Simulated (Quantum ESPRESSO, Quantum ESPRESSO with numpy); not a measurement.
# MgS (Niningerite) under uniaxial strain along [110], part 2 of 2

How do the gap, the valleys and the masses of MgS (Niningerite) change under stress along [110]? The cell was relaxed beforehand at this level; its volume lies 4.3 % under that of the starting entry.

Quantum ESPRESSO 7.5; DFT LDA, scalar-relativistic, plane waves, GBRV ultrasoft pseudopotentials.

So far, gap (eV): step 4 (band edges, strain +0 %) 2.65; step 8 (strain 0.005) 2.60; step 10 (strain -0.01) 2.60; step 12 (strain 0.01) 2.54; step 14 (strain -0.015) 2.57.

## 15. Cell, strain +1.5 %

The cell differs from the one that the last finished run ended in (a 3.621 → 3.631 Å, b 3.621 → 3.631 Å, c 3.572 → 3.681 Å, α 60.5 → 59.6°, β 60.5 → 59.6°, γ 60.3 → 59.7°).

Contents of scf.in:

```
 &control
    calculation='scf',
    prefix='x',
    outdir='./tmp',
    pseudo_dir='./pseudo',
    tprnfor=.true.,
    tstress=.true.,
 /
 &system
    ibrav=0,
    nat=2,
    ntyp=2,
    ecutwfc=45.0,
    ecutrho=270.0,
    occupations='smearing',
    smearing='gaussian',
    degauss=0.001,
 /
 &electrons
    conv_thr=1.0d-10,
    mixing_beta=0.7,
    electron_maxstep=100,
 /
ATOMIC_SPECIES
 Mg     24.3050  Mg.upf
 S      32.0600  S.upf
CELL_PARAMETERS angstrom
     0.023524558    2.579024049    2.556280268
     2.579024049    0.023524558    2.556280268
     2.602548607    2.602548607    0.000000000
ATOMIC_POSITIONS crystal
 Mg     0.000000000   0.000000000   0.000000000
 S      0.500000000   0.500000000   0.500000000
K_POINTS automatic
 6 6 6 0 0 0
```

The run is started by

```
$ OMP_NUM_THREADS=1 mpirun -n 4 pw.x -nk 4 -in scf.in > scf.out
```

Elapsed: 7.1 s, on 4 MPI ranks of Arm Neoverse N1, shared host; peak memory 0.21 GiB.

With a free strain of -0.34 % and -0.30 %, built into this cell, the stress on the free axes is gone.

## 16. Band edges, strain +1.5 %

Contents of bands.in:

```
 &control
  verbosity = 'high'
    calculation='bands',
    prefix='x',
    outdir='./tmp',
    pseudo_dir='./pseudo',
 /
 &system
  nbnd = 16
    ibrav=0,
    nat=2,
    ntyp=2,
    ecutwfc=45.0,
    ecutrho=270.0,
    occupations='smearing',
    smearing='gaussian',
    degauss=0.001,
 /
 &electrons
  diago_full_acc = .true.
  diago_thr_init = 1.0d-9
    conv_thr=1.0d-10,
    mixing_beta=0.7,
    electron_maxstep=100,
 /
ATOMIC_SPECIES
 Mg     24.3050  Mg.upf
 S      32.0600  S.upf
CELL_PARAMETERS angstrom
     0.023524558    2.579024049    2.556280268
     2.579024049    0.023524558    2.556280268
     2.602548607    2.602548607    0.000000000
ATOMIC_POSITIONS crystal
 Mg     0.000000000   0.000000000   0.000000000
 S      0.500000000   0.500000000   0.500000000
K_POINTS crystal
 159
   0.000000000  0.500000000  0.500000000 1
   0.000149762  0.516418577  0.516568339 1
   0.016418577  0.500149762  0.516568339 1
   0.016273786  0.516273786  0.500000000 1
   0.011715585  0.511715585  0.523431170 1
  -0.011503789  0.511503789  0.500000000 1
   0.011613202  0.523116991  0.511715585 1
  -0.011401406  0.500102383  0.511715585 1
      [... 151 more points cut here ...]
```

The run is started by

```
$ OMP_NUM_THREADS=1 mpirun -n 4 pw.x -nk 4 -in bands.in > bands.out
```

It took 18 s on 4 MPI ranks; peak memory 0.21 GiB.

Principal masses from central differences at 0.008 and 0.03 1/Å; none where several bands meet, where no mass tensor could be fitted or where the gap at the point is too small for a parabola; 0.04 and 0.08 1/Å away from Γ, extrapolated to zero step, since the plane-wave count jumps with k. Band extrema:

| band | point | k1 | k2 | k3 | valleys in the zone | degeneracy | E - E_VBM (eV) | direct gap there (eV) | m1 (m_e) | m2 (m_e) | m3 (m_e) | DOS mass of one valley (m_e) | conductivity mass (m_e) | non-parabolicity (1/eV) |
| --- | --- | --- | --- | --- | --- | --- | --- | --- | --- | --- | --- | --- | --- | --- |
| conduction | X | 0 | 0.5 | 0.5 | 2 | 1 | 2.549 | 4.378 | 0.282 | 0.283 | 0.532 | 0.349 | 0.335 | - |
| conduction | X | 0.5 | 0.5 | 0 | 1 | 1 | 2.485 | 4.275 | 0.252 | 0.335 | 0.519 | 0.352 | 0.338 | - |
| valence | Γ | 0 | 0 | 0 | 1 | 1 | 0 | 3.652 | 0.196 | 0.911 | 6.61 | 1.06 | 0.472 | - |

The gap is 2.485 eV, -162 meV against the first member of the series.

## 17. Cell, strain -2 %

The cell differs from the one that the last finished run ended in (a 3.631 → 3.620 Å, b 3.631 → 3.620 Å, c 3.681 → 3.554 Å, α 59.6 → 60.6°, β 59.6 → 60.6°, γ 59.7 → 60.5°).

Changes to scf.in since step 15:

```diff
@@ -27,5 +27,5 @@
 CELL_PARAMETERS angstrom
-     0.023524558    2.579024049    2.556280268
-     2.579024049    0.023524558    2.556280268
-     2.602548607    2.602548607    0.000000000
+    -0.032157305    2.544962857    2.573960147
+     2.544962857   -0.032157305    2.573960147
+     2.512805552    2.512805552    0.000000000
 ATOMIC_POSITIONS crystal
```

The run is started by

```
$ OMP_NUM_THREADS=1 mpirun -n 4 pw.x -nk 4 -in scf.in > scf.out
```

Wall time 7.2 s (4 MPI ranks); peak memory 0.21 GiB.

With a free strain of +0.51 % and +0.39 %, built into this cell, the stress on the free axes is gone.

## 18. Band edges, strain -2 %

Contents of bands.in:

```
 &control
  verbosity = 'high'
    calculation='bands',
    prefix='x',
    outdir='./tmp',
    pseudo_dir='./pseudo',
 /
 &system
  nbnd = 16
    ibrav=0,
    nat=2,
    ntyp=2,
    ecutwfc=45.0,
    ecutrho=270.0,
    occupations='smearing',
    smearing='gaussian',
    degauss=0.001,
 /
 &electrons
  diago_full_acc = .true.
  diago_thr_init = 1.0d-9
    conv_thr=1.0d-10,
    mixing_beta=0.7,
    electron_maxstep=100,
 /
ATOMIC_SPECIES
 Mg     24.3050  Mg.upf
 S      32.0600  S.upf
CELL_PARAMETERS angstrom
    -0.032157305    2.544962857    2.573960147
     2.544962857   -0.032157305    2.573960147
     2.512805552    2.512805552    0.000000000
ATOMIC_POSITIONS crystal
 Mg     0.000000000   0.000000000   0.000000000
 S      0.500000000   0.500000000   0.500000000
K_POINTS crystal
 159
   0.000000000  0.500000000  0.500000000 1
  -0.000204720  0.516201737  0.515997017 1
   0.016201737  0.499795280  0.515997017 1
   0.016386339  0.516386339  0.500000000 1
   0.011311599  0.511311599  0.522623198 1
  -0.011601117  0.511601117  0.500000000 1
   0.011442133  0.523043250  0.511311599 1
  -0.011731650  0.499869466  0.511311599 1
      [... 151 more points cut here ...]
```

The run is started by

```
$ OMP_NUM_THREADS=1 mpirun -n 4 pw.x -nk 4 -in bands.in > bands.out
```

Run time: 18 s. Hardware: 4 MPI ranks; peak memory 0.21 GiB.

Principal masses from central differences at 0.008 and 0.03 1/Å; none where several bands meet, where no mass tensor could be fitted or where the gap at the point is too small for a parabola; 0.04 and 0.08 1/Å away from Γ, extrapolated to zero step, since the plane-wave count jumps with k. Band extrema:

| band | point | k1 | k2 | k3 | valleys in the zone | degeneracy | E - E_VBM (eV) | direct gap there (eV) | m1 (m_e) | m2 (m_e) | m3 (m_e) | DOS mass of one valley (m_e) | conductivity mass (m_e) | non-parabolicity (1/eV) |
| --- | --- | --- | --- | --- | --- | --- | --- | --- | --- | --- | --- | --- | --- | --- |
| conduction | X | 0 | 0.5 | 0.5 | 2 | 1 | 2.539 | 4.447 | 0.286 | 0.287 | 0.525 | 0.351 | 0.338 | - |
| conduction | X | 0.5 | 0.5 | 0 | 1 | 1 | 2.574 | 4.303 | 0.231 | 0.36 | 0.546 | 0.357 | 0.336 | - |
| valence | Γ | 0 | 0 | 0 | 1 | 1 | 0 | 3.796 | 0.196 | 0.941 | 7.51 | 1.11 | 0.477 | - |

The gap is 2.539 eV, -108 meV against the first member of the series.

## 19. Cell, strain +2 %

The cell differs from the one that the last finished run ended in (a 3.620 → 3.633 Å, b 3.620 → 3.633 Å, c 3.554 → 3.699 Å, α 60.6 → 59.4°, β 60.6 → 59.4°, γ 60.5 → 59.6°).

Changes to scf.in since step 17:

```diff
@@ -27,5 +27,5 @@
 CELL_PARAMETERS angstrom
-    -0.032157305    2.544962857    2.573960147
-     2.544962857   -0.032157305    2.573960147
-     2.512805552    2.512805552    0.000000000
+     0.031293640    2.584075404    2.553496656
+     2.584075404    0.031293640    2.553496656
+     2.615369044    2.615369044    0.000000000
 ATOMIC_POSITIONS crystal
```

The run is started by

```
$ OMP_NUM_THREADS=1 mpirun -n 4 pw.x -nk 4 -in scf.in > scf.out
```

Run time: 7.2 s. Hardware: 4 MPI ranks; peak memory 0.21 GiB.

With a free strain of -0.44 % and -0.41 %, built into this cell, the stress on the free axes is gone.

## 20. Band edges, strain +2 %

Contents of bands.in:

```
 &control
  verbosity = 'high'
    calculation='bands',
    prefix='x',
    outdir='./tmp',
    pseudo_dir='./pseudo',
 /
 &system
  nbnd = 16
    ibrav=0,
    nat=2,
    ntyp=2,
    ecutwfc=45.0,
    ecutrho=270.0,
    occupations='smearing',
    smearing='gaussian',
    degauss=0.001,
 /
 &electrons
  diago_full_acc = .true.
  diago_thr_init = 1.0d-9
    conv_thr=1.0d-10,
    mixing_beta=0.7,
    electron_maxstep=100,
 /
ATOMIC_SPECIES
 Mg     24.3050  Mg.upf
 S      32.0600  S.upf
CELL_PARAMETERS angstrom
     0.031293640    2.584075404    2.553496656
     2.584075404    0.031293640    2.553496656
     2.615369044    2.615369044    0.000000000
ATOMIC_POSITIONS crystal
 Mg     0.000000000   0.000000000   0.000000000
 S      0.500000000   0.500000000   0.500000000
K_POINTS crystal
 159
   0.000000000  0.500000000  0.500000000 1
   0.000199221  0.516450735  0.516649956 1
   0.016450735  0.500199221  0.516649956 1
   0.016256065  0.516256065  0.500000000 1
   0.011773297  0.511773297  0.523546594 1
  -0.011491555  0.511491555  0.500000000 1
   0.011635644  0.523127200  0.511773297 1
  -0.011353903  0.500137653  0.511773297 1
      [... 151 more points cut here ...]
```

The run is started by

```
$ OMP_NUM_THREADS=1 mpirun -n 4 pw.x -nk 4 -in bands.in > bands.out
```

Elapsed: 18 s, on 4 MPI ranks; peak memory 0.21 GiB; 73 s of CPU time.

Principal masses from central differences at 0.008 and 0.03 1/Å; none where several bands meet, where no mass tensor could be fitted or where the gap at the point is too small for a parabola; 0.04 and 0.08 1/Å away from Γ, extrapolated to zero step, since the plane-wave count jumps with k. Band extrema:

| band | point | k1 | k2 | k3 | valleys in the zone | degeneracy | E - E_VBM (eV) | direct gap there (eV) | m1 (m_e) | m2 (m_e) | m3 (m_e) | DOS mass of one valley (m_e) | conductivity mass (m_e) | non-parabolicity (1/eV) |
| --- | --- | --- | --- | --- | --- | --- | --- | --- | --- | --- | --- | --- | --- | --- |
| conduction | X | 0 | 0.5 | 0.5 | 2 | 1 | 2.517 | 4.355 | 0.282 | 0.283 | 0.534 | 0.349 | 0.335 | - |
| conduction | X | 0.5 | 0.5 | 0 | 1 | 1 | 2.427 | 4.212 | 0.244 | 0.353 | 0.516 | 0.354 | 0.338 | - |
| valence | Γ | 0 | 0 | 0 | 1 | 1 | 0 | 3.593 | 0.195 | 0.916 | 6.18 | 1.03 | 0.47 | - |

The gap is 2.427 eV, -220 meV against the first member of the series.

## 21. The series

This step: DFT LDA, scalar-relativistic, plane waves, GBRV ultrasoft pseudopotentials (Quantum ESPRESSO with numpy post-processing).

Strain along 110 imposed, the two axes across it free; first free axis [1-10], second 001. Series, by row:

| imposed strain | strain of the first free axis | strain of the second free axis | pressure (GPa) | volume (Å³/atom) | gap (eV) | VBM | CBM | electron conductivity mass (m_e) | hole conductivity mass (m_e) | next valence level below the top (eV) | next conduction valley above the bottom (eV) |
| --- | --- | --- | --- | --- | --- | --- | --- | --- | --- | --- | --- |
| -0.02 | 0.00508 | 0.00385 | 1 | 16.67 | 2.539 | Γ | X (0,0.5,0.5) | 0.338 | 0.477 | 0.0813 | 0.0347 |
| -0.015 | 0.00375 | 0.00294 | 0.74 | 16.72 | 2.568 | Γ | X (0,0.5,0.5) | 0.337 | 0.477 | 0.0581 | 0.0323 |
| -0.01 | 0.00247 | 0.002 | 0.49 | 16.76 | 2.595 | Γ | X (0,0.5,0.5) | 0.337 | - | 0.0368 | 0.0257 |
| -0.005 | 0.00123 | 0.00104 | 0.24 | 16.81 | 2.622 | Γ | X (0,0.5,0.5) | 0.337 | - | 0.0175 | 0.0149 |
| 0 | 0 | 0 | 0.01 | 16.86 | 2.648 | Γ | X (0,0.5,0.5) | 0.336 | 0.9 | - | - |
| 0.005 | -0.00113 | -9.50e-4 | -0.23 | 16.91 | 2.596 | Γ | X (0.5,0.5,0) | 0.337 | - | 0.0422 | 0.0179 |
| 0.01 | -0.00226 | -0.00199 | -0.45 | 16.95 | 2.542 | Γ | X (0.5,0.5,0) | 0.337 | 0.474 | 0.0848 | 0.0392 |
| 0.015 | -0.00335 | -0.00304 | -0.67 | 17 | 2.485 | Γ | X (0.5,0.5,0) | 0.338 | 0.472 | - | 0.0633 |
| 0.02 | -0.00441 | -0.00413 | -0.88 | 17.05 | 2.427 | Γ | X (0.5,0.5,0) | 0.338 | 0.47 | - | 0.09 |

## 22. What came out

```
strain -2 %   : gap 2.539 eV, electron conductivity mass 0.338 mₑ
strain -1.5 % : gap 2.568 eV, electron conductivity mass 0.337 mₑ
strain -1 %   : gap 2.595 eV, electron conductivity mass 0.337 mₑ
strain -0.5 % : gap 2.622 eV, electron conductivity mass 0.337 mₑ
strain +0 %   : gap 2.648 eV, electron conductivity mass 0.336 mₑ
strain +0.5 % : gap 2.596 eV, electron conductivity mass 0.337 mₑ
strain +1 %   : gap 2.542 eV, electron conductivity mass 0.337 mₑ
strain +1.5 % : gap 2.485 eV, electron conductivity mass 0.338 mₑ
strain +2 %   : gap 2.427 eV, electron conductivity mass 0.338 mₑ
```

In words: Under compression the gap changes by -54 meV for each per cent of compression (line through 5 points, worst residual 1 meV). Under tension the gap changes by -110 meV for each per cent of tension (line through 5 points, worst residual 2 meV). At small strain [1-10] responds with -0.24 times the imposed strain, and [001] with -0.20 times. The strain splits the valence top: the next level lies 37 meV below it at -1 % and 85 meV below it at +1 %. Without spin–orbit coupling, spacings that are not well above its splitting, and the hole masses, are not those of the real crystal. The structure type is kept, and no dislocations or phase changes relieve the strain. Valleys keep the names that they have in the unstrained crystal. The electron mass in the table averages three directions; which valleys are lowest decides the masses in and across the plane. Masses in the series are curvatures where the edge is a single band and thermal averages where it is degenerate or crowded, so they are not all alike in kind. Semilocal functionals usually give gaps that are too small, and light masses that are too light along with them. Principal masses come from a fit over all directions and scatter against single directions by up to about 15 % where the bands are not parabolic.

[Launcher and loader lines and one remark on files are left out of these logs.]

[Logs are printed without paths, hosts, clocks, repeated set-up lines and the standing remarks that a program may print on its own settings, such as how far it seeks lower states.]

[Hosts, paths, dates, database ids (printed as entryN), source tags and the programs' standing remarks are cut or masked in the printed files.]
